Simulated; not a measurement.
## CeTe2: which magnetic order is lowest

Wanted: the moments of CeTe2 and the energy of each order that was tried.

Main program and level: unnamed code; PBE with U = 6 eV on Ce f; plane-wave spin-polarised DFT, collinear, default PAW files, self-consistent single point.

The database entry behind the starting cell differs from later determinations by our own check (an axis about 1.1 % long against later determinations), so it need not match the best structure at ambient conditions.

In doubt: a part-filled 4f shell, where there is one, can sit in one of many states, so energies may not be the lowest and differences between runs may mislead.

**1. Set-up**

Symmetry: P4/nmm, No. 129, tetragonal system. Conventional cell: a = 4.520 Å, b = 4.520 Å, c = 9.120 Å, α = 90.00°, β = 90.00°, γ = 90.00°. Ce has 9 Te at 3.28 to 3.36 Å nearest. Nearest to Te lie 4 Te at 3.20 Å and 4 Ce at 3.28 Å. Te has 5 Ce at 3.33 to 3.36 Å nearest. Farther neighbours and most contacts between anions are not listed.

**2. Order 1, typed as ferro ++**

The first start has every moment pointing the same way.

input.yaml

```yaml
crystal:
  lattice:
    - [4.52, 0.0, 0.0]
    - [0.0, 4.52, 0.0]
    - [0.0, 0.0, 9.12]
  atoms:
    - { symbol: Ce, position: [0.5, 0.0, 0.26], spin: 1.0 }
    - { symbol: Ce, position: [0.0, 0.5, 0.74], spin: 1.0 }
    - { symbol: Te, position: [0.0, 0.0, 0.0] }
    - { symbol: Te, position: [0.5, 0.5, 0.0] }
    - { symbol: Te, position: [0.5, 0.0, 0.625] }
    - { symbol: Te, position: [0.0, 0.5, 0.375] }
magnetization:
  spin_polarized: true
kpoints:
  mp_grid: { grid: [6, 6, 4] }
hamiltonian:
  xc: pbe
  hubbard: { sites: [{ species: Ce, l: f, u_eff: 6.0 }] }
scf:
  occupations: { method: fermi_dirac, width: 0.02 }
checkpoint:
  write: ground.run
  compress: false
  write_wavefunctions: false
  write_every: 100000
```

Command:

```bash
dft run input.yaml --threads 4 --pin off --max-ram 8192MiB --backend cpu --events-out ev --progress --plain --runs-dir out
```

Numbers of over 12 decimals in the logs are rounded to 6 here.

The log of the run:

```text
Ce: projections on atomic orbitals take those of the free atom [Kr 4d10] 4f1 5s2 5p6 5d1 6s2, of charge +0.00 (hamiltonian.pseudopotentials.projection_atoms); the dataset's partial waves leave at most 1.4e-5 of an orbital's norm unspanned inside its sphere
Te: projections on atomic orbitals take those of the free atom [Kr] 4d10 5s2 5p4, of charge +0.00 (hamiltonian.pseudopotentials.projection_atoms); the dataset's partial waves leave at most 7.8e-6 of an orbital's norm unspanned inside its sphere
band count auto-derived: 63 (N_el = 88.0; filled up to band 44; 54 by the electrons, moments and atoms)
Engine: dft, aarch64-unknown-linux-gnu
Pseudopotentials: kind: paw
Pseudopotential: Ce, paw, valence charge 12, recommended cutoff 420 eV (normal), Ce.paw
Pseudopotential: Te, paw, valence charge 16, recommended cutoff 420 eV (normal), Te.paw
Functional definition: PBE
  parameter kappa = 0.804
  parameter beta = 0.066725
  exchange = pbe_x(kappa = kappa, mu = beta*pi^2/3)
  correlation = pbe_c(beta = beta)
Crystal: 6 atoms, lattice volume = 186.325 Å³
Basis set: ecut = 420 eV, 3679 PW (Γ)
Bands: 68, of which v1, the nominal top of the filled ones, is band 44 counted from 1 (43 counted from 0)
Symmetry: 16 space group operations
Space group: P4/nmm (ITA 129), of the structure as read, at distance tolerance 5.7e-5 Å
Magnetic group: BNS 129.411 (UNI 1071), of the structure as read, at distance tolerance 5.7e-5 Å
k-points: 30 of 144
Non-local potential: Ce, projectors of the file, l = 0: 3, l = 1: 2, l = 2: 2, l = 3: 3
Non-local potential: Te, projectors of the file, l = 0: 2, l = 1: 2, l = 2: 2, l = 3: 2
PAW form: soft (Blöchl's): semilocal exchange-correlation on the pseudo side does not see the compensation charge
PAW one-centre angular grid: Ce, 590 points (default); XC on 64 Gauss nodes
PAW one-centre angular grid: Te, 590 points (default); XC on 64 Gauss nodes
Initial density: superposition of atomic densities (chi_scale 0.1, normalization cell, long waves kept (reshape's long-wave potential 0.10 eV rms))
Initial wavefunctions: pseudopotential atomic-orbital guess
Functional: x = pbe(κ = 0.804, μ = 0.219515), c = pbe(β = 0.066725)
SCF iter   1: F=—  HF=-41078.923601 eV  |F-HF|=—  |Δ(HF+E_count)|=         —  Δρ=6.42e-2 (↑2.50e-2 ↓6.42e-2)  dr2=7.48e0  dr2_m=1.12e0  M=2.065 μB ∫|m|=2.148 μB  β_m=0.30  ethr=3.10e-3  ⟨swp⟩=6.0  Hψ=16346  notcnv=0  defer=7
preconditioner: auto → Kerker (q_TF=auto, 2.408 Å⁻¹)  [metal: Δε(μ)=0.035 eV  Ē_g=7.282 eV  σ=0.020 eV  W_gap=0.38  n_scr=46 (ndim 8)  ℏωp=15.4 eV  f_vac=0.001  D(μ)=1.19/eV (n_scr^D=2)]
spin=Collinear: Kerker preconditioning applied to the charge; magnetization (m = ρ↑ − ρ↓) channel mixes plain (no charge-response kernel on spin).
SCF iter   2: F=—  HF=-41077.901610 eV  |F-HF|=—  |Δ(HF+E_count)|=    1.02e0  Δρ=4.57e-2 (↑1.76e-2 ↓4.57e-2)  dr2=4.07e0  dr2_m=5.74e-1  M=2.061 μB ∫|m|=2.138 μB  β_m=0.65  ethr=3.10e-3  ⟨swp⟩=2.1  Hψ=5599  notcnv=0  defer=1
preconditioner: auto → Resta (q_TF=auto, 2.408 Å⁻¹)  ε∞=5.4  [insulator: Δε(μ)=0.077 eV  Ē_g=7.330 eV  σ=0.020 eV  W_gap=0.51  n_scr=46 (ndim 8)  ℏωp=15.4 eV  f_vac=0.001  D(μ)=1.40/eV (n_scr^D=2)  ε∞_Penn≈5.4]
spin=Collinear: Resta preconditioning applied to the charge; magnetization (m = ρ↑ − ρ↓) channel mixes plain (no charge-response kernel on spin).
SCF iter   3: F=—  HF=-41077.127995 eV  |F-HF|=—  |Δ(HF+E_count)|=   7.74e-1  Δρ=3.13e-3 (↑3.13e-3 ↓2.42e-3)  dr2=8.22e-2  dr2_m=9.36e-4  M=2.003 μB ∫|m|=2.103 μB  β_m=0.76  ethr=3.10e-3  ⟨swp⟩=3.5  Hψ=9725  notcnv=0  defer=2
SCF iter   4: F=—  HF=-41077.114619 eV  |F-HF|=—  |Δ(HF+E_count)|=   1.34e-2  Δρ=1.17e-3 (↑1.17e-3 ↓1.03e-3)  dr2=1.04e-2  dr2_m=5.24e-5  M=2.002 μB ∫|m|=2.115 μB  β_m=0.88  ethr=9.35e-5  ⟨swp⟩=3.2  Hψ=8283  notcnv=0  defer=2
SCF iter   5: F=—  HF=-41077.119175 eV  |F-HF|=—  |Δ(HF+E_count)|=   4.56e-3  Δρ=3.28e-4 (↑3.28e-4 ↓2.66e-4)  dr2=1.11e-3  dr2_m=1.21e-5  M=2.002 μB ∫|m|=2.124 μB  β_m=0.90  ethr=1.18e-5  ⟨swp⟩=2.5  Hψ=6937  notcnv=0
SCF iter   6: F=—  HF=-41077.120141 eV  |F-HF|=—  |Δ(HF+E_count)|=   9.65e-4  Δρ=1.08e-4 (↑1.08e-4 ↓9.20e-5)  dr2=1.51e-4  dr2_m=3.76e-6  M=2.004 μB ∫|m|=2.130 μB  β_m=0.93  ethr=1.26e-6  ⟨swp⟩=2.2  Hψ=8112  notcnv=0
SCF iter   7: F=—  HF=-41077.120176 eV  |F-HF|=—  |Δ(HF+E_count)|=   3.55e-5  Δρ=4.86e-5 (↑4.86e-5 ↓3.89e-5)  dr2=1.42e-5  dr2_m=2.68e-7  M=2.003 μB ∫|m|=2.131 μB  β_m=0.96  ethr=1.72e-7  ⟨swp⟩=2.1  Hψ=7157  notcnv=0
Symmetry: 8 space group operations
k-points: 30 of 144 (time reversal used)
Initial density: handed on by an earlier stage of this run
SCF iter   1: F=—  HF=-41077.144218 eV  |F-HF|=—  |Δ(HF+E_count)|=         —  Δρ=1.38e-2 (↑1.38e-2 ↓5.53e-4)  dr2=7.03e-2  dr2_m=8.76e-2  M=2.002 μB ∫|m|=2.173 μB  ethr=1.14e-6  ⟨swp⟩=9.3  Hψ=25817  notcnv=0  defer=447
iteration 1: the SCF starts in the orbital order of the open f shells that the search before it chose, by its bands or by converging an SCF in each of two, with that order's moments; the next order that was found lies 0.2 meV higher
preconditioner: auto → Resta (q_TF=auto, 2.408 Å⁻¹)  ε∞=5.3  [insulator: Δε(μ)=0.096 eV  Ē_g=7.404 eV  σ=0.020 eV  W_gap=0.83  n_scr=46 (ndim 8)  ℏωp=15.4 eV  f_vac=0.001  D(μ)=0.62/eV (n_scr^D=2)  ε∞_Penn≈5.3]
spin=Collinear: Resta preconditioning applied to the charge; magnetization (m = ρ↑ − ρ↓) channel mixes plain (no charge-response kernel on spin).
SCF iter   2: F=—  HF=-41077.155174 eV  |F-HF|=—  |Δ(HF+E_count)|=   1.10e-2  Δρ=7.48e-4 (↑2.75e-4 ↓7.48e-4)  dr2=4.15e-4  dr2_m=3.00e-4  M=2.001 μB ∫|m|=2.194 μB  β_m=0.30  ethr=1.14e-6  ⟨swp⟩=5.0  Hψ=11491  notcnv=0
SCF iter   3: F=—  HF=-41077.155363 eV  |F-HF|=—  |Δ(HF+E_count)|=   1.89e-4  Δρ=5.52e-4 (↑1.94e-4 ↓5.52e-4)  dr2=2.08e-4  dr2_m=1.66e-4  M=2.001 μB ∫|m|=2.194 μB  β_m=0.65  ethr=4.72e-7  ⟨swp⟩=1.5  Hψ=4244  notcnv=0
SCF iter   4: F=—  HF=-41077.155628 eV  |F-HF|=—  |Δ(HF+E_count)|=   2.65e-4  Δρ=4.22e-5 (↑2.74e-5 ↓4.22e-5)  dr2=2.41e-6  dr2_m=1.46e-6  M=2.001 μB ∫|m|=2.198 μB  β_m=0.73  ethr=2.37e-7  ⟨swp⟩=2.0  Hψ=5655  notcnv=0
SCF iter   5: F=—  HF=-41077.155631 eV  |F-HF|=—  |Δ(HF+E_count)|=   3.94e-6  Δρ=9.73e-6 (↑9.73e-6 ↓9.09e-6)  dr2=3.34e-7  dr2_m=5.89e-8  M=2.002 μB ∫|m|=2.198 μB  β_m=0.86  ethr=1.14e-10  ⟨swp⟩=7.0  Hψ=17973  notcnv=0
SCF iter   6: F=—  HF=-41077.155632 eV  |F-HF|=—  |Δ(HF+E_count)|=   6.15e-7  Δρ=4.57e-6 (↑4.57e-6 ↓2.17e-6)  dr2=3.23e-8  dr2_m=1.12e-8  M=2.002 μB ∫|m|=2.198 μB  β_m=0.93  ethr=1.14e-10  ⟨swp⟩=4.0  Hψ=11720  notcnv=0
SCF iter   7: F=—  HF=-41077.155632 eV  |F-HF|=—  |Δ(HF+E_count)|=   3.79e-7  Δρ=3.37e-6 (↑3.37e-6 ↓1.06e-6)  dr2=8.20e-9  dr2_m=6.92e-9  M=2.002 μB ∫|m|=2.198 μB  β_m=0.96  ethr=3.67e-11  ⟨swp⟩=4.0  Hψ=11315  notcnv=0
SCF iter   8: F=-41077.155633 eV  HF=-41077.155633 eV  |F-HF|=2.73e-8  |Δ(HF+E_count)|=   3.28e-7  Δρ=2.24e-6 (↑2.24e-6 ↓1.02e-6)  dr2=8.75e-9  dr2_m=2.60e-9  M=2.002 μB ∫|m|=2.198 μB  ethr=9.32e-12  ⟨swp⟩=5.0  Hψ=11772  notcnv=0
SCF 1 converged in 8 iterations: F = -41077.155633 eV  dr2 = 8.75e-9
  greatest PAW one-centre occupation: 0.998 electrons in one spin orbital (limit 2), on the Te atom at site 2 (counted from 0), in its partial waves of l = 2
SCF converged after 15 iterations (7 of them in the search for the orbital order of the open f shells)
Magnetization: 2.0015 μB (45.0008 up, 42.9992 down)
Absolute magnetization: 2.1624 μB (∫|ρ↑−ρ↓|, with the PAW one-centre terms)
Spin contamination: 0.0087 ħ² per cell (⟨S²⟩ above its minimum at these occupations)
Per-site moments (μB) at R_I (Å): [(0.999781, 1.351225), (0.999781, 1.351225), (-0.00880257, 1.318401), (-0.00880257, 1.318401), (-0.016510, 1.373130), (-0.016510, 1.373130)]
Free energy (F): -41077.155633 eV
Harris-Foulkes:  -41077.155633 eV  (|F-HF|=2.73e-8)
Internal energy: -41077.154483 eV  (E = F + TS)
E sigma→0 (E₀):  -41077.155058 eV
Entropy (-TS):   -0.001150 eV (-0.192 meV/atom)
Fermi energy:    11.369423 eV
--- Per-component energies (eV) ---
  E_band       = -976.845787
  E_kinetic    = 1458.839156
  E_local      = -5646.876408  (includes V_loc(G=0)·N_el)
  E_nonlocal   = -1315.939998
  E_hartree    = 3448.486146
  E_xc         = -943.253365
  E_vxc        = -911.752993  (∫ρ·V_xc dr)
  E_hubbard    = 0.503425  (on-site DFT+U / exact-exchange correction)
  E_vhub       = -5.469866  (the Hubbard potential's part of the band-sum identity)
  E_paw        = -29610.488717  (= ΣΔE_a)
  E_vpaw       = -1452.616389  (= ΣTr[D̂ρ^β])
  E_aug_tail   = -0.000705  (compensation charges beyond the density's cutoff)
  E_ewald      = -8468.424016
  E_smearing   = -0.001150  (= −TS)
  E_closure    = -0.000000  (closes the sum)
  Σ components = -41077.155633   (vs F -41077.155633, Δ=0.00e0)
--- Band table (eV; the first three rows and the last of 60) ---
  k-point 0 ↑: bands = [... 40 lower, 9.3552, 10.6379, 10.6379, 11.0827, 11.4249, 12.0229, 12.0229, 12.0391, ... 20 higher]
  k-point 1 ↑: bands = [... 40 lower, 9.3051, 10.5315, 10.7059, 10.7059, 11.5736, 12.0706, 12.0706, 12.3377, ... 20 higher]
  k-point 2 ↑: bands = [... 40 lower, 9.2584, 9.8318, 10.7718, 10.7718, 11.7624, 12.1172, 12.1172, 12.9443, ... 20 higher]
  k-point 29 ↓: bands = [... 40 lower, 9.8182, 9.8182, 13.3489, 13.3489, 13.3938, 13.3938, 14.2763, 14.2763, ... 20 higher]
Occupation matrices written to <dir>
```

Wall time 45 s (4 threads of Arm Neoverse V2, shared host); peak memory 1.1 GiB.

In the SCF lines HF is the Harris–Foulkes energy and dr2 the Hartree energy of the density residual, in eV; the loop may stop once dr2 is under the threshold and the program's other checks hold. Hψ counts applications of the Hamiltonian.

Site moment by atom:

```csv
atom,site moment (μB)
Ce1,1.000
Ce2,1.000
Te3,-0.009
Te4,-0.009
Te5,-0.017
Te6,-0.017
```

The run ends ferromagnetic, with moments up to 1.000 μB.

**3. Order 2, typed as antiferro +−**

Now an order with opposed moments, at the same cutoff and smearing.

The shells start from the occupation matrices of the lowest run so far, in the hope that the orders share one orbital state.

input.yaml

```yaml
crystal:
  lattice:
    - [4.52, 0.0, 0.0]
    - [0.0, 4.52, 0.0]
    - [0.0, 0.0, 9.12]
  atoms:
    - { symbol: Ce, position: [0.5, 0.0, 0.26], spin: 1.0 }
    - { symbol: Ce, position: [0.0, 0.5, 0.74], spin: -1.0 }
    - { symbol: Te, position: [0.0, 0.0, 0.0] }
    - { symbol: Te, position: [0.5, 0.5, 0.0] }
    - { symbol: Te, position: [0.5, 0.0, 0.625] }
    - { symbol: Te, position: [0.0, 0.5, 0.375] }
magnetization:
  spin_polarized: true
kpoints:
  mp_grid: { grid: [6, 6, 4] }
hamiltonian:
  xc: pbe
  hubbard:
    occupation_matrices:
      a0_more:
        matrix:
          - [0.0076, 0.0, 0.0, 0.0, -0.0001, 0.0, 0.0]
          - [0.0, 0.3121, -0.3054, 0.0, 0.0, -0.2394, -0.2415]
          - [0.0, -0.3054, 0.3121, 0.0, 0.0, 0.2415, 0.2394]
          - [0.0, 0.0, 0.0, 0.0082, 0.0, 0.0, 0.0]
          - [-0.0001, 0.0, 0.0, 0.0, 0.0053, 0.0, 0.0]
          - [0.0, -0.2394, 0.2415, 0.0, 0.0, 0.1969, 0.1918]
          - [0.0, -0.2415, 0.2394, 0.0, 0.0, 0.1918, 0.1969]
      a0_less:
        matrix:
          - [0.0071, 0.0, 0.0, 0.0, -0.0001, 0.0, 0.0]
          - [0.0, 0.0058, 0.0002, 0.0, 0.0, 0.0023, 0.0001]
          - [0.0, 0.0002, 0.0058, 0.0, 0.0, -0.0001, -0.0023]
          - [0.0, 0.0, 0.0, 0.0076, 0.0, 0.0, 0.0]
          - [-0.0001, 0.0, 0.0, 0.0, 0.0047, 0.0, 0.0]
          - [0.0, 0.0023, -0.0001, 0.0, 0.0, 0.0047, 0.0]
          - [0.0, 0.0001, -0.0023, 0.0, 0.0, 0.0, 0.0047]
      a1_more:
        matrix:
          - [0.0076, 0.0, 0.0, 0.0, 0.0001, 0.0, 0.0]
          - [0.0, 0.3121, 0.3054, 0.0, 0.0, -0.2394, 0.2415]
          - [0.0, 0.3054, 0.3121, 0.0, 0.0, -0.2415, 0.2394]
          - [0.0, 0.0, 0.0, 0.0082, 0.0, 0.0, 0.0]
          - [0.0001, 0.0, 0.0, 0.0, 0.0053, 0.0, 0.0]
          - [0.0, -0.2394, -0.2415, 0.0, 0.0, 0.1969, -0.1918]
          - [0.0, 0.2415, 0.2394, 0.0, 0.0, -0.1918, 0.1969]
      a1_less:
        matrix:
          - [0.0071, 0.0, 0.0, 0.0, 0.0001, 0.0, 0.0]
          - [0.0, 0.0058, -0.0002, 0.0, 0.0, 0.0023, -0.0001]
          - [0.0, -0.0002, 0.0058, 0.0, 0.0, 0.0001, -0.0023]
          - [0.0, 0.0, 0.0, 0.0076, 0.0, 0.0, 0.0]
          - [0.0001, 0.0, 0.0, 0.0, 0.0047, 0.0, 0.0]
          - [0.0, 0.0023, 0.0001, 0.0, 0.0, 0.0047, 0.0]
          - [0.0, -0.0001, -0.0023, 0.0, 0.0, 0.0, 0.0047]
    sites:
      - { site: 0, l: f, u_eff: 6.0, starting_ns: [{ spin: up, occupation_matrix: a0_more }, { spin: down, occupation_matrix: a0_less }] }
      - { site: 1, l: f, u_eff: 6.0, starting_ns: [{ spin: up, occupation_matrix: a1_less }, { spin: down, occupation_matrix: a1_more }] }
scf:
  occupations: { method: fermi_dirac, width: 0.02 }
  lower_state_search: "off"
checkpoint:
  write: ground.run
  compress: false
  write_wavefunctions: false
  write_every: 100000
```

The log of the run:

```text
Warning: crystal.symmetry: narrowed to the stabiliser of the occupation matrices — unitary ops 8 → 4, anti-unitary 8 → 4; lowered by the specified shells (site 0, l: f), (site 1, l: f); largest admitted image defect 3.3e-16, smallest excluded 6.1e-1 — at a splitting's scale: the group the occupation matrices' own texture admits
[...]
band count auto-derived: 63, from the close of a first SCF at 54 (N_el = 88.0; filled up to band 44; 54 by the electrons, moments and atoms)
[...]
Crystal: 6 atoms, lattice volume = 186.325 Å³
Basis set: ecut = 420 eV, 3679 PW (Γ)
Bands: 54, of which v1, the nominal top of the filled ones, is band 44 counted from 1 (43 counted from 0)
Symmetry: 4 space group operations
k-points: 39 of 144 (time reversal used)
[...]
Starting moments: Σ|m| = 2 μB on 2 of 6 sites
[...]
SCF iter   1: F=—  HF=-41078.237994 eV  |F-HF|=—  |Δ(HF+E_count)|=         —  Δρ=4.89e-2 (↑4.89e-2 ↓4.89e-2)  dr2=5.73e0  dr2_m=1.11e0  M=0.000 μB ∫|m|=2.070 μB  β_m=1.00  ethr=3.10e-3  ⟨swp⟩=8.8  Hψ=19188  notcnv=0  defer=6
[...]
SCF iter   5: F=—  HF=-41077.115461 eV  |F-HF|=—  |Δ(HF+E_count)|=   1.46e-2  Δρ=1.81e-3 (↑1.81e-3 ↓1.81e-3)  dr2=1.79e-2  dr2_m=7.79e-5  M=-0.000 μB ∫|m|=2.187 μB  β_m=0.30  ethr=1.69e-4  ⟨swp⟩=7.5  Hψ=9050  notcnv=0  defer=409
[...]
spin-set hold released at iteration 5 (site moments contracting): the magnetisation degrees of freedom join the quasi-Newton model from the next iteration; the mixer history was flushed
SCF iter   6: F=—  HF=-41077.133942 eV  |F-HF|=—  |Δ(HF+E_count)|=   1.85e-2  Δρ=1.34e-3 (↑1.34e-3 ↓1.34e-3)  dr2=1.29e-2  dr2_m=2.34e-5  M=-0.000 μB ∫|m|=2.186 μB  β_m=0.64  ethr=2.03e-5  ⟨swp⟩=4.5  Hψ=6269  notcnv=0  defer=395
[...]
SCF iter  12: F=-41077.155901 eV  HF=-41077.155901 eV  |F-HF|=8.52e-9  |Δ(HF+E_count)|=   1.21e-7  Δρ=2.41e-6 (↑2.41e-6 ↓2.41e-6)  dr2=7.06e-8  dr2_m=5.49e-10  M=0.000 μB ∫|m|=2.180 μB  ethr=1.14e-10  ⟨swp⟩=20.3  Hψ=32282  notcnv=0
SCF 1, on 54 bands, converged in 12 iterations: F = -41077.155901 eV; the run's SCF on all bands comes behind
[...]
The result of the SCF on 54 bands, without forces or a stress, told ahead of the SCF on all bands, whose result is the run's:
SCF converged after 12 iterations
Magnetization: 0.0000 μB (44.0000 up, 44.0000 down)
Absolute magnetization: 2.1448 μB (∫|ρ↑−ρ↓|, with the PAW one-centre terms)
[...]
Per-site moments (μB) at R_I (Å): [(1.002117, 1.351225), (-1.002118, 1.351225), (4.759925597046248e-8, 1.318401), (4.7599256109789986e-8, 1.318401), (0.00686698, 1.373130), (-0.00686691, 1.373130)]
Free energy (F): -41077.155901 eV
[...]
Internal energy: -41077.154758 eV  (E = F + TS)
E sigma→0 (E₀):  -41077.155329 eV
Entropy (-TS):   -0.001143 eV (-0.191 meV/atom)
Fermi energy:    11.371660 eV
[...]
--- Specified on-site occupations, and those of the state reported ---
  electrons in the specified blocks: 2.1590 specified, 2.1589 found
  site 0 (l=f) ↑: largest change of an orbital's occupation 0.0005; electrons 1.0391 specified, 1.0394 found; spectral distance 0.0001
  site 1 (l=f) ↓: largest change of an orbital's occupation 0.0005; electrons 1.0391 specified, 1.0394 found; spectral distance 0.0001
[...]
--- Band table (eV; the first three rows and the last of 78) ---
  k-point 0 ↑: bands = [... 40 lower, 10.6366, 10.6492, 11.0877, 11.5092, 12.0307, 12.0375, 12.0902, 13.1184, ... 6 higher]
  k-point 1 ↑: bands = [... 40 lower, 10.5397, 10.7052, 10.7105, 11.6622, 12.0769, 12.0803, 12.3904, 13.1511, ... 6 higher]
  k-point 2 ↑: bands = [... 40 lower, 9.8402, 10.7712, 10.7717, 11.8594, 12.1147, 12.1290, 13.0097, 13.1167, ... 6 higher]
  k-point 38 ↓: bands = [... 40 lower, 9.4282, 9.8127, 9.8192, 13.2396, 13.2974, 13.3501, 13.3521, 13.9601, ... 6 higher]
Bands: 63, of which v1, the nominal top of the filled ones, is band 44 counted from 1 (43 counted from 0)
[...]
Starting moments: Σ|m| = 2 μB on 2 of 6 sites; this step starts from the density that it was given
iter 1 solved again at ethr=1.95e-7 eV; its pass at ethr=3.10e-3 eV (dr2=1.71e-4 eV) is discarded
SCF iter   1: F=—  HF=-41077.155901 eV  |F-HF|=—  |Δ(HF+E_count)|=         —  Δρ=2.39e-6 (↑2.39e-6 ↓2.38e-6)  dr2=6.85e-8  dr2_m=5.51e-10  M=0.000 μB ∫|m|=2.180 μB  β_m=0.30  ethr=1.95e-7  ⟨swp⟩=3.5  Hψ=35400  notcnv=0
eigensolver tolerance schedule: the retry pair's looser diagonalisation over-reported the residual by 2496.23 of it (diagonalisation noise at 0.19 of the residual, at the tolerance the schedule requests for it); recorded, not acted on — ethr = c·dr2/N_el stays at c = 1.0e-1
[...]
SCF iter   2: F=-41077.155901 eV  HF=-41077.155901 eV  |F-HF|=1.28e-8  |Δ(HF+E_count)|=   1.32e-7  Δρ=1.96e-6 (↑1.96e-6 ↓1.96e-6)  dr2=4.67e-8  dr2_m=4.28e-10  M=0.000 μB ∫|m|=2.180 μB  ethr=7.79e-11  ⟨swp⟩=7.2  Hψ=21704  notcnv=0
SCF 2 converged in 2 iterations: F = -41077.155901 eV  dr2 = 4.67e-8
SCF converged after 14 iterations (12 of them on 54 bands)
Magnetization: 0.0000 μB (44.0000 up, 44.0000 down)
Absolute magnetization: 2.1448 μB (∫|ρ↑−ρ↓|, with the PAW one-centre terms)
[...]
Per-site moments (μB) at R_I (Å): [(1.002118, 1.351225), (-1.002118, 1.351225), (4.215425066425422e-8, 1.318401), (4.2154250436294404e-8, 1.318401), (0.00686705, 1.373130), (-0.00686704, 1.373130)]
Free energy (F): -41077.155901 eV
[...]
Internal energy: -41077.154758 eV  (E = F + TS)
E sigma→0 (E₀):  -41077.155329 eV
Entropy (-TS):   -0.001143 eV (-0.191 meV/atom)
Fermi energy:    11.371658 eV
[...]
--- Specified on-site occupations, and those of the state reported ---
  electrons in the specified blocks: 2.1590 specified, 2.1590 found
[...]
--- Band table (eV; the first three rows and the last of 78) ---
  k-point 0 ↑: bands = [... 40 lower, 10.6366, 10.6492, 11.0877, 11.5092, 12.0307, 12.0375, 12.0901, 13.1184, ... 15 higher]
  k-point 1 ↑: bands = [... 40 lower, 10.5397, 10.7052, 10.7105, 11.6622, 12.0769, 12.0803, 12.3904, 13.1511, ... 15 higher]
  k-point 2 ↑: bands = [... 40 lower, 9.8402, 10.7712, 10.7717, 11.8594, 12.1147, 12.1290, 13.0097, 13.1167, ... 15 higher]
  k-point 38 ↓: bands = [... 40 lower, 9.4282, 9.8127, 9.8192, 13.2396, 13.2974, 13.3501, 13.3521, 13.9601, ... 15 higher]
Occupation matrices written to <dir>
```

Run time: 43 s. Hardware: 4 threads; peak memory 1.1 GiB; 2.8 min of CPU time.

Site moment by atom:

```csv
atom,site moment (μB)
Ce1,1.00
Ce2,-1.00
Te3,0.00
Te4,0.00
Te5,0.01
Te6,-0.01
```

The run ends antiferromagnetic, with moments up to 1.00 μB.

(Continued in part 2 of 3.)

[Logs and program files are shortened in this print: banners, set-up blocks, solver, clock and traceback lines can be left out without a mark of their own.]

[Logs are printed without paths, hosts, clocks, repeated set-up lines and the standing remarks that a program may print on its own settings, such as how far it seeks lower states.]

[Hosts, paths, dates, database ids (printed as entryN), source tags and the programs' standing remarks are cut or masked in the printed files.]

[Where a cell is said to come from a database of computed structures, the database is the Materials Project.]
